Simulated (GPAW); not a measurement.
# Angle-resolved view of monolayer T-PbI2, strain +3 %, part 2 of 3

How far below the vacuum do the levels of monolayer T-PbI2, strain +3 % lie, and where along the normal do they sit? Spin–orbit coupling is left out of the bands unless a step names it.

GPAW 26.7.0; DFT, PBEsol, PAW datasets of GPAW, plane waves, scalar-relativistic.

So far: Starting point; Relaxing the atoms.

## 2. Relaxing the atoms (continued)

Relaxation path:

```csv
step,energy less that of the first step (eV),largest force (eV/Å)
1,0.0000,0.2459
2,-0.0017,0.2396
3,-0.0081,0.1986
4,-0.0198,0.0048
```

The atoms that moved most (Å):

```csv
atom,dx,dy,dz,length
I3,0.000,0.000,0.077,0.077
I1,0.000,0.000,-0.077,0.077
```

Final coordinates:

```xyz
3
Lattice="4.6917 0.0000 0.0000 -2.3458 4.0631 0.0000 0.0000 0.0000 18.6978" Properties=species:S:1:pos:R:3
I     0.0000    2.7087   11.1206
Pb    0.0000    0.0000    9.3489
I     2.3458    1.3544    7.5773
```

This step gave:

```yaml
free_energy: -9.412 eV
fermi_energy: -1.834 eV
gap_on_the_k_mesh: 2.311 eV
ionisation_potential_upper_face: 6.463 eV
upper_vacuum_level_less_the_lowest_empty_level_kohn_sham_affinity: 4.152 eV
ionisation_potential_lower_face: 6.463 eV
```

The relaxation ends 6.6 meV an atom lower, with a reported largest force of 0.0048 eV/Å.

## 3. Layer-resolved bands, DOS and potential

The main run: bands along the zone's path, the DOS and the planar potential.

run.py

```python
import json
import numpy as np
from ase import Atoms
from ase.parallel import paropen
from gpaw import GPAW, PW, FermiDirac, Mixer, MixerDif, setup_paths

setup_paths.insert(0, '.')
atoms = Atoms(['I', 'Pb', 'I'],
              cell=[[4.69165, 0.0, 0.0], [-2.345825, 4.063088, 0.0], [0.0, 0.0, 18.69781]],
              scaled_positions=[[0.333333, 0.666667, 0.594752], [-0.0, 0.0, 0.5], [0.666667, 0.333333, 0.405248]],
              pbc=(True, True, True))
params = dict(mode=PW(420),
              xc='PBEsol',
              kpts={'size': (6, 6, 1), 'gamma': True},
              occupations=FermiDirac(0.02),
              nbands=-9,
              maxiter=200,
              txt='gs.txt',
              mixer=Mixer(0.05, 8, 80))
atoms.calc = calc = GPAW(**params)
atoms.get_potential_energy()
ef = calc.get_fermi_level()
nk, ns = len(calc.get_ibz_k_points()), calc.get_number_of_spins()
out = dict(free=atoms.get_potential_energy(force_consistent=True), ef=ef, nel=calc.get_number_of_electrons(), cell=atoms.cell[:], frac=atoms.get_scaled_positions(wrap=False),
           eig=[[calc.get_eigenvalues(k, s) for k in range(nk)] for s in range(ns)], forces=atoms.get_forces(apply_constraint=False))
out['v'] = calc.get_electrostatic_potential().mean(axis=(0, 1))
out['site_potential'] = calc.get_atomic_electrostatic_potentials()
dos = calc.dos(shift_fermi_level=False)
e = ef + np.arange(-30, 12, 0.05)
out['e'], out['dos'] = e - ef, dos.raw_dos(e, width=0.12)
kpts = [[0.333333, 0.333333, 0.0], [0.316667, 0.316667, 0.0], [0.3, 0.3, 0.0], [0.283333, 0.283333, 0.0], ..., [0.35, 0.3, 0.0]]  # list cut here
bands = calc.fixed_density(kpts=kpts, symmetry='off', txt='bands.txt', convergence={'bands': -2})
out['band_e'] = [[bands.get_eigenvalues(k, s) for k in range(len(kpts))] for s in range(ns)]
bands.write('bands.gpw', mode='all')
with paropen('out.json', 'w') as f:
    json.dump(out, f, default=lambda a: a.tolist())
```

Started as:

```console
> gpaw-setup -f PBEsol I > setup.log
> gpaw-setup -f PBEsol Pb > setup.log
> OMP_NUM_THREADS=1 mpirun -n 4 gpaw python run.py > run.log
```

Numbers of over 12 decimals in the logs are rounded to 6 here.

Output:

```text
__  _  _
 | _ |_)|_||  |
 |__||  | ||/\| - 26.7.0

units:  Angstrom and eV
cores:  4
OpenMP: True

Versions:

Paths:

Git-hashes:

OMP_NUM_THREADS: 1

Environment variables:
  GPAW_CPUPY:          False
  GPAW_DEBUG:          False
  GPAW_MPI_BACKEND:    cgpaw
  GPAW_MPI_OPTIONS:    None
  GPAW_NO_C_EXTENSION: False
  GPAW_NO_GPU_MPI:     False
  GPAW_TRACE:          False
  GPAW_USE_GPUS:       False

Input parameters:
  mode=PW(ecut=420.0),
  kpts=MonkhorstPack(size=(6, 6, 1), gamma=True),
  maxiter=200,
  mixer=Pulay(name='pulay', nmaxold=8, beta=0.05, weight=80, sigma=0.015, g_ss=None),
  nbands=-9,
  occupations=Occupations(name='fermi-dirac', width=0.02, fixmagmom=False),
  xc=XC(name='PBEsol')

Diagonalizing LCAO Hamiltonian
Converting LCAO to pw mode

         I

       Pb

              I

Atoms  # Å, Bohr magnetons
|   | symbol |         x |        y |         z |    initial magnetic moments |
|---|--------|-----------|----------|-----------|-----------------------------|
| 0 |      I | -0.000002 | 2.708727 | 11.120560 | ( 0.0000,  0.0000,  0.0000) |
| 1 |     Pb |  0.000000 | 0.000000 |  9.348905 | ( 0.0000,  0.0000,  0.0000) |
| 2 |      I |  2.345827 | 1.354361 |  7.577250 | ( 0.0000,  0.0000,  0.0000) |

Unit cell  # Å
| periodic |         x |        y |         z |   lengths |     angles |
|----------|-----------|----------|-----------|-----------|------------|
|      yes |  4.691650 | 0.000000 |  0.000000 |  4.691650 |  90.000000 |
|      yes | -2.345825 | 4.063088 |  0.000000 |  4.691650 |  90.000000 |
|      yes |  0.000000 | 0.000000 | 18.697810 | 18.697810 | 120.000001 |

Number of symmetries: 2
Symmetry operations  # r_c * U_cc + t_c -> r_c
|   | kind |            matrix            |
|---|------|------------------------------|
| 0 |  E   |  1, 0, 0,  0, 1, 0,  0, 0, 1 |
| 1 |  i   | -1, 0, 0,  0,-1, 0,  0, 0,-1 |

BZ-sampling:
  Number of BZ points: 36
  Number of IBZ points: 20

  Monkhorst-Pack size: [6, 6, 1]
  Monkhorst-Pack shift: [0.083333, 0.083333, 0.0]

K-points  # in reciprocal-cell coordinates
|     |                                coordinates |     weight |
|-----|--------------------------------------------|------------|
|   0 | (  0.00000000,   0.00000000,   0.00000000) | 0.02777778 |
|   1 | (  0.00000000,   0.16666667,   0.00000000) | 0.05555556 |
|   2 | (  0.00000000,   0.33333333,   0.00000000) | 0.05555556 |
|   3 | (  0.00000000,   0.50000000,   0.00000000) | 0.02777778 |
|   4 | (  0.16666667,  -0.33333333,   0.00000000) | 0.05555556 |
|   5 | (  0.16666667,  -0.16666667,   0.00000000) | 0.05555556 |
|   6 | (  0.16666667,   0.00000000,   0.00000000) | 0.05555556 |
|   7 | (  0.16666667,   0.16666667,   0.00000000) | 0.05555556 |
|   8 | (  0.16666667,   0.33333333,   0.00000000) | 0.05555556 |
|   9 | (  0.16666667,   0.50000000,   0.00000000) | 0.05555556 |
| ... |                                            |            |
|  19 | (  0.50000000,   0.50000000,   0.00000000) | 0.02777778 |

Plane wave coefficients: 6996
Cutoff: 420.0 eV

Spin-components: 1 (collinear spins)
Bands:           23
Projectors:      16
Spin-degeneracy: 2
Datatype:        complex128

  Storage: CPU
  Wave functions: 51_203_520 bytes (12_800_880 per core)
  Projectors: 51_203_520 bytes (12_800_880 per core)

Parallelization:
  kpt:    4
  domain: 1
  band:   1

Density:
  Valence electrons: 28.0
  Components: 1
  Grid points: [24 24 90]
  Charge: 0.0  # |e|

Potential:
  Grid points: [24 24 90]

species:
  I:
    name:    Iodine
    Z:       53.0
    valence: 7
    core:    46
    charge:  0.0  # [|e|]
    compensation charges:
      type: gauss
      rc: 0.37  # [Å]
      lmax: 2
    cutoffs:
      filter: 2.06  # [Å]
      core: 2.90  # [Å]
    projectors
    | kind |    occ | energy [eV] | rcut [Å] |
    |------|--------|-------------|----------|
    |   5s |  2.000 |     -17.423 |    1.164 |
    |   5p |  5.000 |      -7.100 |    1.164 |
    |    s |        |       9.788 |    1.164 |
    |    p |        |      20.112 |    1.164 |
    |    d |        |       0.000 |    1.164 |

    Using partial waves for I as LCAO basis

  Pb:
    name:    Lead
    Z:       82.0
    valence: 14
    core:    68
    charge:  0.0  # [|e|]
    compensation charges:
      type: gauss
      rc: 0.38  # [Å]
      lmax: 2
    cutoffs:
      filter: 2.36  # [Å]
      core: 2.43  # [Å]
    projectors
    | kind |    occ | energy [eV] | rcut [Å] |
    |------|--------|-------------|----------|
    |   6s |  2.000 |     -12.024 |    1.259 |
    |   6p |  2.000 |      -3.525 |    1.275 |
    |   5d | 10.000 |     -21.194 |    1.217 |
    |    s |        |      15.187 |    1.259 |
    |    p |        |      23.686 |    1.275 |
    |    d |        |       6.017 |    1.217 |

    Using partial waves for Pb as LCAO basis

Reference energy: -954042.994827  # eV

eigensolver:
  PPCG
  Converge bands: occupied
  niter=2

density mixing:
  Pulay-Mixer
  Linear mixing parameters: 0.05
  Old densities: 8
  Fourier metric: weight=80, sigma=0.015

occupation numbers:
  Fermi-Dirac:
    width: 0.0200  # eV

poisson solver:
  ecut: 3360.0  # eV

xc functional:
  name: PBEsol with 2 nearest neighbor stencil

Initialization done in: 1.116 s

convergence criteria:
- Maximum [total energy] change in last 3 cyles: 0.0005 eV / valence electron
- Maximum integral of absolute [dens]ity change: 0.0001 electrons / valence electron
- Maximum integral of absolute [eigenst]ate change: 4e-08 eV^2 / valence electron
maximum number of iterations: 200

SCF iterations
|iter     |     time |      energy | eigst |  dens |
|---------|----------|-------------|-------|-------|
|iter:   1|       0s |   -9.593756 | -0.30 |       |
|iter:   2|       2s |   -9.551309 | -2.24 | -1.38 |
|iter:   3|       3s |   -9.420240 | -2.19 | -1.43 |
|iter:   4|       5s |   -9.417102 | -2.90 | -1.68 |
|iter:   5|       6s |   -9.411625c| -3.65 | -1.78 |
|iter:   6|       8s |   -9.418211c| -3.55 | -2.13 |
|iter:   7|       9s |   -9.411621c| -3.51 | -2.20 |
|iter:   8|      11s |   -9.411864c| -5.00 | -3.01 |
|iter:   9|      12s |   -9.411588c| -5.58 | -2.84 |
|iter:  10|      14s |   -9.411582c| -6.49 | -3.55 |
|iter:  11|      16s |   -9.411574c| -6.05 | -3.63 |
|iter:  12|      17s |   -9.411574c| -7.52c| -4.07c|

Converged in 12 steps
SCF loop duration: 18.008 s (1.501 s/step)
Energy contributions relative to reference atoms: (reference = -954042.994827)

Energy contributions:
  Kinetic:          18.105536
  Coulomb:         -19.401725
  Zero:             -0.025376
  External:          0.000000
  Xc:               -8.090009
  Entropy:          -0.000000
  Spinorbit:         0.000000
  ----------------------------
  Free energy:      -9.411574
  Extrapolated:     -9.411574

dipole moment: (-9.937434, -17.212140, 0.000178)  # |e|*Ang

Fermi level: -1.828
Eigenvalues  # (at kpt = [0.000, 0.000, 0.000])
| band index |      eig [eV] | occ [0-2] |
|------------|---------------|-----------|
|          0 |       -19.164 |     2.000 |
|        ... |               |           |
|          6 |       -14.550 |     2.000 |
|          7 |        -9.758 |     2.000 |
|          8 |        -4.269 |     2.000 |
|          9 |        -4.269 |     2.000 |
|         10 |        -4.172 |     2.000 |
|         11 |        -4.017 |     2.000 |
|         12 |        -4.017 |     2.000 |
|         13 |        -3.814 |     2.000 |
|         14 |        -1.077 |     0.000 |
|         15 |        -0.015 |     0.000 |
|         16 |        -0.015 |     0.000 |
|         17 |         2.402 |     0.000 |
|         18 |         2.777 |     0.000 |
|         19 |         3.326 |     0.000 |
|         20 |         4.127 |     0.000 |
|         21 |         4.371 |     0.000 |
|         22 |         4.371 |     0.000 |

Gap: 2.311 eV
Transition (v -> c):
  (s=0, k=14, n=13, [0.33, 0.33, 0.00]) -> (s=0, k=0, n=14, [0.00, 0.00, 0.00])
Direct/indirect transitions are different
Direct gap: 2.737 eV
Transition at: (s=0, k=0, n=13, [0.00, 0.00, 0.00])

Forces  # eV/Ang
|        x |        y |        z |
|----------|----------|----------|
|  0.00001 | -0.00001 | -0.00488 |  # I    0
|  0.00000 |  0.00000 |  0.00000 |  # Pb   1
| -0.00001 |  0.00001 |  0.00488 |  # I    2

Force computation time: 0.149  # s
```

It took 66 s on 4 MPI ranks of Arm Neoverse V1, shared host; 4.4 min of CPU time.

This step gave:

- Fermi energy: -1.828 eV
- ionisation potential, upper face: 6.462 eV
- upper vacuum level less the lowest empty level (Kohn–Sham affinity): 4.151 eV
- ionisation potential, lower face: 6.462 eV

A(k,E), total over k along the path and E. Zero: valence-band maximum.

Values in eV⁻¹, 12 rows by 16 columns, each cell a mean:
```
0.25 0.25 0.27 0.31 0.38 0.66 0.93 0.82 0.49 0.38 0.48 0.70 0.77 0.59 0.29 0.26
2.13 1.89 1.51 0.99 0.49 0.27 0.25 0.25 0.34 0.86 1.41 1.53 1.54 1.54 1.81 2.13
0.47 0.73 1.15 1.65 1.92 1.69 1.61 1.64 1.78 1.55 1.11 0.99 0.97 1.01 0.78 0.47
0.10 0.11 0.14 0.21 0.47 0.91 0.98 0.97 0.76 0.44 0.27 0.21 0.19 0.15 0.11 0.10
0.11 0.11 0.12 0.13 0.15 0.19 0.23 0.21 0.17 0.14 0.12 0.11 0.11 0.10 0.11 0.11
0.74 0.74 0.74 0.77 0.78 0.65 0.49 0.56 0.75 0.71 0.50 0.35 0.32 0.38 0.61 0.74
1.85 1.86 1.93 2.22 2.64 3.43 4.27 3.91 2.91 2.32 2.32 2.39 2.40 2.30 2.00 1.86
1.18 1.39 1.68 1.97 1.92 1.37 0.74 1.00 1.74 2.10 1.87 1.79 1.78 1.72 1.43 1.18
1.69 1.50 1.16 0.58 0.23 0.15 0.12 0.13 0.18 0.43 0.85 0.96 0.97 1.07 1.42 1.69
0.14 0.13 0.11 0.09 0.07 0.06 0.06 0.06 0.06 0.08 0.10 0.13 0.15 0.15 0.14 0.14
0.05 0.05 0.04 0.04 0.03 0.04 0.05 0.05 0.04 0.04 0.04 0.05 0.05 0.05 0.05 0.05
0.03 0.03 0.03 0.02 0.02 0.11 0.23 0.21 0.05 0.02 0.02 0.03 0.03 0.03 0.03 0.03
```
Columns: k along the path (Å⁻¹) from 0 to 2.11; rows upwards: E (eV) from -6.14 to 5.91.

A(k,E), top over k along the path and E. Zero: valence-band maximum.

Values in eV⁻¹, 12 rows by 16 columns, each cell a mean:
```
0.07 0.07 0.07 0.09 0.11 0.20 0.30 0.26 0.14 0.11 0.14 0.20 0.22 0.16 0.08 0.07
0.47 0.43 0.34 0.22 0.10 0.06 0.05 0.05 0.07 0.18 0.30 0.33 0.34 0.34 0.40 0.47
0.10 0.15 0.24 0.34 0.37 0.28 0.24 0.26 0.32 0.31 0.24 0.22 0.22 0.23 0.17 0.10
0.03 0.03 0.04 0.05 0.11 0.21 0.22 0.22 0.17 0.10 0.06 0.05 0.05 0.04 0.03 0.03
0.03 0.03 0.04 0.04 0.04 0.05 0.06 0.05 0.05 0.04 0.04 0.03 0.03 0.03 0.03 0.03
0.26 0.25 0.25 0.25 0.25 0.20 0.15 0.17 0.23 0.23 0.16 0.12 0.11 0.13 0.21 0.26
0.64 0.64 0.67 0.77 0.90 1.15 1.42 1.31 0.98 0.79 0.79 0.82 0.83 0.80 0.70 0.64
0.39 0.45 0.53 0.61 0.60 0.44 0.25 0.33 0.55 0.66 0.59 0.55 0.54 0.52 0.45 0.39
0.49 0.43 0.34 0.18 0.07 0.05 0.04 0.04 0.06 0.13 0.25 0.28 0.29 0.31 0.41 0.49
0.04 0.04 0.03 0.03 0.02 0.02 0.02 0.02 0.02 0.02 0.03 0.04 0.05 0.04 0.04 0.04
0.02 0.01 0.01 0.01 0.01 0.01 0.01 0.01 0.01 0.01 0.01 0.01 0.01 0.01 0.01 0.02
0.01 0.01 0.01 0.01 0.01 0.02 0.03 0.03 0.01 0.01 0.01 0.01 0.01 0.01 0.01 0.01
```
Columns: k along the path (Å⁻¹) from 0 to 2.11; rows upwards: E (eV) from -6.14 to 5.91.

(Part 2 of 3 ends here.)

[Logs are printed without paths, hosts, clocks, repeated set-up lines and the standing remarks that a program may print on its own settings, such as how far it seeks lower states.]

[Hosts, paths, dates, database ids (printed as entryN), source tags and the programs' standing remarks are cut or masked in the printed files.]

[Maps of the electrostatic potential energy from the unnamed code leave out the sawtooth potential of an applied field or a dipole correction, so their vacuum need not be flat; work functions include it.]
